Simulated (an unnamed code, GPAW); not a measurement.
# From spin parameters to the magnetic ion

A 3d ion replaces Zn in ZnS, and the cell's charge is +0. A calculation (PBE+U, spin-orbit coupling in second variation, the unnamed code) gives:

```
S                    : 5/2
g                    : 2.0028 (mean; the three values lie within 0.0002)
D                    : -460 MHz
moment in its sphere : 4.28 μB
```

Q: Name the magnetic ion and its oxidation state.

The centre is Mn²⁺ on a Zn site. The spin sits on Mn, with 4 S at 2.41 to 2.42 Å round it. The site and the cell's charge make the ion 2+. The high-spin ion of that charge with S = 5/2 in this row is Mn²⁺ high-spin d⁵. Low-spin ions are left aside. The shift from the free-electron value is small, as for a half-filled shell without orbital momentum.

Measured cost of this study's runs, whether or not they are used above, on shared hosts:

| program | run | level | formula | atoms | charge | k-mesh | cutoff | hardware | runs | wall time |
| --- | --- | --- | --- | --- | --- | --- | --- | --- | --- | --- |
| unnamed code | relaxation of atoms and fields at the nuclei | PBE+U, spin-polarised | MnZn11S12 | 24 | 0 | 2×2×1 | 420 eV | 8 threads of Arm Neoverse V2 | 1 | 11 s |
| unnamed code | SCF, magnetic anisotropy and fields at the nuclei | PBE+U, spin-polarised | MnZn11S12 | 24 | 0 | 2×2×1 | 420 eV to 1290 eV | 8 threads of Arm Neoverse V2 | 7 | 96 s to 2.6 min each |
| unnamed code | relaxation of atoms and fields at the nuclei | PBE+U, spin-polarised | MnZn3S4 | 8 | 0 | 3×2×2 | 420 eV | 8 threads of Arm Neoverse V2 | 1 | 6.6 s |
| unnamed code | SCF, magnetic anisotropy and fields at the nuclei | PBE+U, spin-polarised | MnZn3S4 | 8 | 0 | 3×2×2 | 420 eV | 8 threads of Arm Neoverse V2 | 1 | 31 s |
| unnamed code | SCF, magnetic anisotropy and fields at the nuclei | PBE, spin-polarised | MnZn11S12 | 24 | 0 | 2×2×1 | 420 eV | 8 threads of Arm Neoverse V2 | 1 | 99 s |
| unnamed code | SCF, magnetic anisotropy and fields at the nuclei | LDA, spin-polarised | MnZn11S12 | 24 | 0 | 2×2×1 | 420 eV | 8 threads of Arm Neoverse V2 | 1 | 42 s |
| unnamed code | SCF, magnetic anisotropy and fields at the nuclei | r2SCAN, spin-polarised | MnZn11S12 | 24 | 0 | 2×2×1 | 500 eV | 8 threads of Arm Neoverse V2 | 1 | 68 s |
| unnamed code | SCF, magnetic anisotropy and fields at the nuclei (altered settings) | PBE+U, spin-polarised | MnZn11S12 | 24 | -1 to 0 | 2×2×1 | 200 eV to 420 eV | 8 threads of Arm Neoverse V2 | 4 | 83 to 99 s each |
| unnamed code | SCF, magnetic anisotropy and fields at the nuclei | PBEsol+U, spin-polarised | MnZn11S12 | 24 | 0 | 2×2×1 | 420 eV | 8 threads of Arm Neoverse V2 | 1 | 97 s |
| unnamed code | SCF and fields at the nuclei | HSE06, spin-polarised | MnZn11S12 | 24 | 0 | 2×2×1 | 420 eV | 8 threads of Arm Neoverse V2 | 1 | 79 s |

[Logs are printed without paths, hosts, clocks, repeated set-up lines and the standing remarks that a program may print on its own settings, such as how far it seeks lower states.]

[Hosts, paths, dates, database ids (printed as entryN), source tags and the programs' standing remarks are cut or masked in the printed files.]
